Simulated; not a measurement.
# Static equation of state of LiH10C6IN2O2 (C2/c) (176 atoms)

The cell holds 176 atoms: 8 Li, 80 H, 48 C, 8 I, 16 N and 16 O. Cell: a = 13.891 Å, b = 13.844 Å, c = 10.926 Å, α = 90.0°, β = 100.2°, γ = 90.0°. It derives from LiH10C6IN2O2 (C2/c), repeated 1×1×1. The starting structure: LiH10C6IN2O2, space group C2/c, structure from the Crystallography Open Database, 1 x 1 x 1 conventional cells; every coordinate displaced by a Gaussian of 0.03 Å; bonds to H set to neutron lengths (C-H 1.089, N-H 1.015, O-H 0.983, B-H 1.19 Å) where the listed ones are shorter.

Calculated with an electronic-structure code: Kohn-Sham DFT, PBE+D4, PAW (set soft_2, large core), plane waves; cutoff 420 eV, Γ point, gaussian smearing of 0.05 eV. Cell and atoms were relaxed first, to V0 = 11.750 Å³ an atom at a residual P0 = -0.010 GPa. The cell was then scaled evenly, and the atoms were relaxed at each volume.

| volume (Å³/atom) | pressure (GPa) |
| --- | --- |
| 11.045 | 0.7335 |
| 11.398 | ? |
| 12.103 | -0.2489 |
| 12.455 | -0.4478 |

**Question.** Fit the third-order Birch–Murnaghan equation to the rows given and interpolate to the withheld row.

Worked fit:

Take the Eulerian strain f = ½[(V0/V)^(2/3) − 1] and the normalised pressure F = (P − P0) / [3f(1 + 2f)^(5/2)]. The third-order Birch–Murnaghan equation is then the line F = B0 + (3/2)B0(B′ − 4) f, so u = f and v = F.

```
      u = f  v = F (GPa)
  0.0210565      10.6160
-0.00975632      8.57737
 -0.0190505      8.44174
```

With n = 3: mean u = -0.00258346, mean v = 9.21169, Σ(u − ū)² = 8.815e-4, Σ(u − ū)(v − v̄) = 0.050426. Slope b = 0.050426 / 8.815e-4 = 57.207; intercept a = v̄ − b ū = 9.3595.

So B0 = a = 9.36 GPa and B′ = 4 + 2b/(3a) = 8.07. At the withheld volume f = 0.01026, F = a + b f = 9.946 GPa, and P = P0 + 3f(1 + 2f)^(5/2) F.

Prediction at 11.398: 0.3120 GPa. The run gave 0.3203 GPa, so the fit is low by 0.0082 GPa (2.6 % of the value).

The series isn't one smooth equation of state: even a line fitted to all rows, the withheld one included, misses F by up to 3.1 %. B0 and B′ are then only the numbers of this fit, not moduli of the material. Among the rows given, the largest miss of the fit is at 12.455, by 0.0089 GPa (0.76 % of the range of the table).

Limits: Static cells at zero temperature; the cell shape is held. The program notes that the SCF threshold of these relaxations is loose for the stress. Only the Γ point is sampled, in a cell whose shortest periodic width is 11 Å.

Measured cost of this study's runs, whether or not they are used above (PBE+D4, LiH10C6IN2O2, 176 atoms, k-mesh 1×1×1, cutoff 420 eV), all on 4 threads of AMD EPYC 7571, shared host:

| run | runs | wall time |
| --- | --- | --- |
| SCF and DOS | 1 | 90 s |
| relaxation of atoms | 4 | 4.6 to 5 min each |

[Logs are printed without paths, hosts, clocks, repeated set-up lines and the standing remarks that a program may print on its own settings, such as how far it seeks lower states.]

[Hosts, paths, dates, database ids (printed as entryN), source tags and the programs' standing remarks are cut or masked in the printed files.]
